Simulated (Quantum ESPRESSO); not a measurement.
# MnRh: turning two sublattices against each other

Aim: the energy of MnRh as two sets of moments turn from parallel to opposed.

Calculated with Quantum ESPRESSO 7.5; LDA; plane waves with GBRV 1.5 LDA potentials, no spin-orbit coupling.

### Step 1. Set-up

Symmetry: P4/mmm, No. 123, tetragonal system. The conventional cell has a = 2.779 Å, b = 2.779 Å, c = 3.560 Å, α = 90.00°, β = 90.00°, γ = 90.00°. Nearest to Mn lie 8 Rh at 2.65 Å and 4 Mn at 2.78 Å. Rh has 8 Mn at 2.65 Å and 4 Rh at 2.78 Å nearest. Farther neighbours are not listed.

Structure file:

```cif
data_structure
_symmetry_space_group_name_H-M 'P4/mmm'
_symmetry_Int_Tables_number 123
_cell_length_a 2.7789
_cell_length_b 2.7789
_cell_length_c 3.5600
_cell_angle_alpha 90.000
_cell_angle_beta 90.000
_cell_angle_gamma 90.000
_cell_volume 27.49
loop_
_atom_site_label
_atom_site_type_symbol
_atom_site_symmetry_multiplicity
_atom_site_Wyckoff_symbol
_atom_site_fract_x
_atom_site_fract_y
_atom_site_fract_z
_atom_site_occupancy
Mn1 Mn 1 a 0.00000 0.00000 0.00000 1
Rh1 Rh 1 d 0.50000 0.50000 0.50000 1
```

The cell comes from the Crystallography Open Database.

### Step 2. The collinear order that defines the sublattices

Typed as antiferro q=(1/2,1/2,1/2) +-. The wavevector q is in fractions of the reciprocal vectors of the crystal's primitive cell, as the cells of these inputs are built from it; moments change sign between cells as cos(2π q·R).

Input file pw.in:

```
&CONTROL
  calculation = 'scf'
  prefix = 'pwscf'
  outdir = './tmp'
  pseudo_dir = './pseudo'
  disk_io = 'nowf'
/
&SYSTEM
  ibrav = 0
  celldm(1) = 8
  nat = 4
  ntyp = 3
  ecutwfc = 34
  ecutrho = 238
  nbnd = 39
  occupations = 'smearing'
  smearing = 'fd'
  degauss = 0.00734986
  nspin = 2
  starting_magnetization(1) = 0.2333
  starting_magnetization(2) = -0.2333
  starting_magnetization(3) = 0
/
&ELECTRONS
  conv_thr = 4d-08
  electron_maxstep = 150
  mixing_beta = 0.3
/
ATOMIC_SPECIES
Mn1    54.9380 mn_lda_v1.5.uspp.F.UPF
Mn2    54.9380 mn_lda_v1.5.uspp.F.UPF
Rh    102.9055 rh_lda_v1.4.uspp.F.UPF
CELL_PARAMETERS alat
   1.3128539895728    0.0000000000000    0.0000000000000
   0.6564269947864    0.6564269947864    0.0000000000000
   0.6564269947864    0.0000000000000    0.8409281254585
ATOMIC_POSITIONS crystal
Mn1     0.0000000000    0.0000000000    0.0000000000
Mn2     0.5000000000    0.0000000000    0.0000000000
Rh      0.7500000000    0.5000000000    0.5000000000
Rh      0.2500000000    0.5000000000    0.5000000000
K_POINTS automatic
3 6 6 0 0 0
```

The run is started by

```
$ OMP_NUM_THREADS=1 mpirun -n 4 pw.x -nk 4 -in pw.in > pw.out
```

The log of the run:

```text
Program PWSCF v.7.5 starts

     Message from routine setup:
     using ibrav=0 with symmetry is DISCOURAGED, use correct ibrav instead

     K-points division:     npool     =       4
     Subspace diagonalization in iterative solution of the eigenvalue problem:

     G-vector sticks info
     --------------------
     sticks:   dense  smooth     PW     G-vecs:    dense   smooth      PW
     Sum        1041     593    193                22949     9981    1863

     Using Slab Decomposition

     bravais-lattice index     =            0
     lattice parameter (alat)  =       8.0000  a.u.
     unit-cell volume          =     371.0494 (a.u.)^3
     number of atoms/cell      =            4
     number of atomic types    =            3
     number of electrons       =        60.00
     number of Kohn-Sham states=           39
     kinetic-energy cutoff     =      34.0000  Ry
     charge density cutoff     =     238.0000  Ry
     scf convergence threshold =      4.0E-08
     mixing beta               =       0.3000
     number of iterations used =            8  plain     mixing
     Exchange-correlation=  SLA  PZ   NOGX NOGC
                           (   1   1   0   0   0   0   0)

     celldm(1)=   8.000000  celldm(2)=   0.000000  celldm(3)=   0.000000
     celldm(4)=   0.000000  celldm(5)=   0.000000  celldm(6)=   0.000000

     crystal axes: (cart. coord. in units of alat)
               a(1) = (   1.312854   0.000000   0.000000 )
               a(2) = (   0.656427   0.656427   0.000000 )
               a(3) = (   0.656427   0.000000   0.840928 )

     reciprocal axes: (cart. coord. in units 2 pi/alat)
               b(1) = (  0.761699 -0.761699 -0.594581 )
               b(2) = (  0.000000  1.523399  0.000000 )
               b(3) = (  0.000000  0.000000  1.189162 )

     PseudoPot. # 1 for Mn read from file:
     mn_lda_v1.5.uspp.F.UPF
     Pseudo is Ultrasoft + core correction, Zval = 15.0
     Generated by new atomic code, or converted to UPF format
     Using radial grid of  859 points,  6 beta functions with:
                l(1) =   0
                l(2) =   0
                l(3) =   1
                l(4) =   1
                l(5) =   2
                l(6) =   2
     Q(r) pseudized with  8 coefficients,  rinner =    0.950   0.950   0.950
                                                       0.950   0.950

     PseudoPot. # 2 for Mn read from file:
     mn_lda_v1.5.uspp.F.UPF
     Pseudo is Ultrasoft + core correction, Zval = 15.0
     Generated by new atomic code, or converted to UPF format
     Using radial grid of  859 points,  6 beta functions with:
                l(1) =   0
                l(2) =   0
                l(3) =   1
                l(4) =   1
                l(5) =   2
                l(6) =   2
     Q(r) pseudized with  8 coefficients,  rinner =    0.950   0.950   0.950
                                                       0.950   0.950

     PseudoPot. # 3 for Rh read from file:
     rh_lda_v1.4.uspp.F.UPF
     Pseudo is Ultrasoft + core correction, Zval = 15.0
     Generated by new atomic code, or converted to UPF format
     Using radial grid of  969 points,  7 beta functions with:
                l(1) =   0
                l(2) =   0
                l(3) =   1
                l(4) =   1
                l(5) =   2
                l(6) =   2
                l(7) =   2
     Q(r) pseudized with  8 coefficients,  rinner =    1.200   1.200   1.200
                                                       1.200   1.200

     atomic species   valence    mass     pseudopotential
     Mn1              15.00    54.93800     Mn( 1.00)
     Mn2              15.00    54.93800     Mn( 1.00)
     Rh               15.00   102.90550     Rh( 1.00)

     Starting magnetic structure
     atomic species   magnetization
     Mn1             0.233
     Mn2            -0.233
     Rh              0.000

     16 Sym. Ops., with inversion, found

   Cartesian axes

     site n.     atom                  positions (alat units)
         1        Mn1    tau(   1) = (   0.0000000   0.0000000   0.0000000  )
         2        Mn2    tau(   2) = (   0.6564270   0.0000000   0.0000000  )
         3        Rh     tau(   3) = (   1.6410675   0.3282135   0.4204641  )
         4        Rh     tau(   4) = (   0.9846405   0.3282135   0.4204641  )

     number of k points=    20  Fermi-Dirac smearing, width (Ry)=  0.0073
                       cart. coord. in units 2pi/alat
        k(    1) = (   0.0000000   0.0000000   0.0000000), wk =   0.0092593
        k(    2) = (   0.0000000   0.0000000   0.1981937), wk =   0.0185185
        k(    3) = (   0.0000000   0.0000000   0.3963874), wk =   0.0185185
        k(    4) = (   0.0000000   0.0000000  -0.5945811), wk =   0.0092593
        k(    5) = (   0.0000000   0.2538998   0.0000000), wk =   0.0370370
        [... 15 further k-points ...]

     Dense  grid:    22949 G-vectors     FFT dimensions: (  54,  40,  45)

     Smooth grid:     9981 G-vectors     FFT dimensions: (  40,  27,  32)

     Check: negative core charge=   -0.000022
     Generating pointlists ...
     new r_m :   0.2583 (alat units)  2.0668 (a.u.) for type    1
     new r_m :   0.2583 (alat units)  2.0668 (a.u.) for type    2
     new r_m :   0.2583 (alat units)  2.0668 (a.u.) for type    3

     Initial potential from superposition of free atoms

     starting charge      57.9997, renormalised to      60.0000

     negative rho (up, down):  5.337E-02 5.337E-02
     Starting wfcs are   50 randomized atomic wfcs

     Self-consistent Calculation

     iteration #  1     ecut=    34.00 Ry     beta= 0.30
     Davidson diagonalization with overlap
     ethr =  1.00E-02,  avg # of iterations =  2.0

     negative rho (up, down):  5.452E-02 5.452E-02

     total energy              =    -764.28877598 Ry
     estimated scf accuracy    <       4.21976812 Ry

     total magnetization       =    -0.00 Bohr mag/cell
     absolute magnetization    =     4.54 Bohr mag/cell

     iteration #  2     ecut=    34.00 Ry     beta= 0.30
     Davidson diagonalization with overlap
     ethr =  7.03E-03,  avg # of iterations =  2.2

     negative rho (up, down):  5.560E-02 5.560E-02

     total energy              =    -763.80615300 Ry
     estimated scf accuracy    <       8.78133524 Ry

     total magnetization       =     0.00 Bohr mag/cell
     absolute magnetization    =     3.82 Bohr mag/cell

     iteration #  3     ecut=    34.00 Ry     beta= 0.30
     Davidson diagonalization with overlap
     ethr =  7.03E-03,  avg # of iterations =  1.4

     negative rho (up, down):  5.557E-02 5.557E-02

     total energy              =    -764.93502034 Ry
     estimated scf accuracy    <       2.32706280 Ry

     total magnetization       =     0.01 Bohr mag/cell
     absolute magnetization    =     5.61 Bohr mag/cell

     [... further iterations left out ...]

     iteration # 12     ecut=    34.00 Ry     beta= 0.30
     Davidson diagonalization with overlap
     ethr =  2.17E-07,  avg # of iterations =  1.4

     negative rho (up, down):  5.522E-02 5.522E-02

     total energy              =    -765.03388349 Ry
     estimated scf accuracy    <       0.00000978 Ry

     total magnetization       =     0.00 Bohr mag/cell
     absolute magnetization    =     6.11 Bohr mag/cell

     iteration # 13     ecut=    34.00 Ry     beta= 0.30
     Davidson diagonalization with overlap
     ethr =  1.63E-08,  avg # of iterations =  2.4

     negative rho (up, down):  5.522E-02 5.522E-02

     total energy              =    -765.03388510 Ry
     estimated scf accuracy    <       0.00000022 Ry

     total magnetization       =     0.00 Bohr mag/cell
     absolute magnetization    =     6.12 Bohr mag/cell

     iteration # 14     ecut=    34.00 Ry     beta= 0.30
     Davidson diagonalization with overlap
     ethr =  3.62E-10,  avg # of iterations =  3.9

     negative rho (up, down):  5.522E-02 5.522E-02

     total energy              =    -765.03388520 Ry
     estimated scf accuracy    <       0.00000009 Ry

     total magnetization       =     0.00 Bohr mag/cell
     absolute magnetization    =     6.12 Bohr mag/cell

     iteration # 15     ecut=    34.00 Ry     beta= 0.30
     Davidson diagonalization with overlap
     ethr =  1.54E-10,  avg # of iterations =  1.6

     negative rho (up, down):  5.522E-02 5.522E-02

     Magnetic moment per site  (integrated on atomic sphere of radius R)
     atom   1 (R=0.258)  charge= 13.5652  magn=  2.8957
     atom   2 (R=0.258)  charge= 13.5653  magn= -2.8956
     atom   3 (R=0.258)  charge= 13.0936  magn= -0.0000
     atom   4 (R=0.258)  charge= 13.0936  magn= -0.0000

     End of self-consistent calculation

     [... lines left out ...]
     the Fermi energy is    17.9368 ev

!    total energy              =    -765.03388521 Ry
     estimated scf accuracy    <          5.8E-09 Ry
     smearing contrib. (-TS)   =      -0.01337928 Ry
     internal energy E=F+TS    =    -765.02050593 Ry

     The total energy is F=E-TS. E is the sum of the following terms:
     one-electron contribution =    -238.76138873 Ry
     hartree contribution      =     159.93744864 Ry
     xc contribution           =    -112.00080662 Ry
     ewald contribution        =    -574.19575922 Ry

     total magnetization       =     0.00 Bohr mag/cell
     absolute magnetization    =     6.12 Bohr mag/cell

     convergence has been achieved in  15 iterations

=------------------------------------------------------------------------------=
   JOB DONE.
=------------------------------------------------------------------------------=
```

Elapsed: 18 s, on 4 MPI ranks of Arm Neoverse V1, shared host; peak memory 0.4 GiB.

Spin moment in the atom's sphere by atom:

| atom | spin moment in the atom's sphere (μB) |
| --- | --- |
| Mn1 | 2.90 |
| Mn2 | -2.90 |
| Rh3 | 0.00 |
| Rh4 | 0.00 |

Read from the output:

```
smearing term TS       : 0.1820 eV
magnetization          : 0 μB
absolute magnetization : 6.122 μB
final state            : antiferromagnetic
```

### Step 3. The parallel state in the same cell

This run has no penalty. It is needed because the penalty of the later runs acts on every atom: an induced moment is typed with its parallel value times cos(θ/2) along z and its opposed value times sin(θ/2) along x, rounded to 0.01 μB.

Input file pw.in:

```
&CONTROL
  calculation = 'scf'
  prefix = 'pwscf'
  outdir = './tmp'
  pseudo_dir = './pseudo'
  disk_io = 'nowf'
/
&SYSTEM
  ibrav = 0
  celldm(1) = 8
  nat = 4
  ntyp = 2
  ecutwfc = 34
  ecutrho = 238
  nbnd = 43
  occupations = 'smearing'
  smearing = 'fd'
  degauss = 0.00734986
  nspin = 2
  starting_magnetization(1) = 0.2333
  starting_magnetization(2) = 0
/
&ELECTRONS
  conv_thr = 4d-08
  electron_maxstep = 150
  mixing_beta = 0.3
/
ATOMIC_SPECIES
Mn     54.9380 mn_lda_v1.5.uspp.F.UPF
Rh    102.9055 rh_lda_v1.4.uspp.F.UPF
CELL_PARAMETERS alat
   1.3128539895728    0.0000000000000    0.0000000000000
   0.6564269947864    0.6564269947864    0.0000000000000
   0.6564269947864    0.0000000000000    0.8409281254585
ATOMIC_POSITIONS crystal
Mn      0.0000000000    0.0000000000    0.0000000000
Mn      0.5000000000    0.0000000000    0.0000000000
Rh      0.7500000000    0.5000000000    0.5000000000
Rh      0.2500000000    0.5000000000    0.5000000000
K_POINTS automatic
3 6 6 0 0 0
```

The log of the run:

```text
     [... lines left out ...]
Program PWSCF v.7.5 starts
     [... lines left out ...]
     number of atoms/cell      =            4
     [... lines left out ...]
     number of electrons       =        60.00
     number of Kohn-Sham states=           43
     kinetic-energy cutoff     =      34.0000  Ry
     charge density cutoff     =     238.0000  Ry
     scf convergence threshold =      4.0E-08
     [... lines left out ...]
     16 Sym. Ops., with inversion, found
     [... lines left out ...]
     number of k points=    20  Fermi-Dirac smearing, width (Ry)=  0.0073
     [... lines left out ...]
     iteration # 15     ecut=    34.00 Ry     beta= 0.30
     [... lines left out ...]
     Magnetic moment per site  (integrated on atomic sphere of radius R)
     atom   1 (R=0.258)  charge= 13.5639  magn=  3.0135
     atom   2 (R=0.258)  charge= 13.5639  magn=  3.0135
     atom   3 (R=0.258)  charge= 13.0939  magn=  0.1265
     atom   4 (R=0.258)  charge= 13.0939  magn=  0.1265
     [... lines left out ...]
     the Fermi energy is    17.9943 ev
!    total energy              =    -765.00873893 Ry
     estimated scf accuracy    <          8.0E-09 Ry
     smearing contrib. (-TS)   =      -0.01292980 Ry
     [... lines left out ...]
     total magnetization       =     6.48 Bohr mag/cell
     absolute magnetization    =     6.62 Bohr mag/cell
     convergence has been achieved in  15 iterations
```

Elapsed: 19 s, on 4 MPI ranks; peak memory 0.39 GiB.

Spin moment in the atom's sphere by atom:

| atom | spin moment in the atom's sphere (μB) |
| --- | --- |
| Mn1 | 3.01 |
| Mn2 | 3.01 |
| Rh3 | 0.13 |
| Rh4 | 0.13 |

This step gave:

```
smearing term TS       : 0.1759 eV
magnetization          : 6.484 μB
absolute magnetization : 6.623 μB
final state            : ferromagnetic
```

[end of part 1 of 2]

[Logs and program files are shortened in this print: banners, set-up blocks, solver, clock and traceback lines can be left out without a mark of their own.]

[Logs are printed without paths, hosts, clocks, repeated set-up lines and the standing remarks that a program may print on its own settings, such as how far it seeks lower states.]

[Hosts, paths, dates, database ids (printed as entryN), source tags and the programs' standing remarks are cut or masked in the printed files.]

[Where a cell is said to come from a database of computed structures, the database is the Materials Project.]
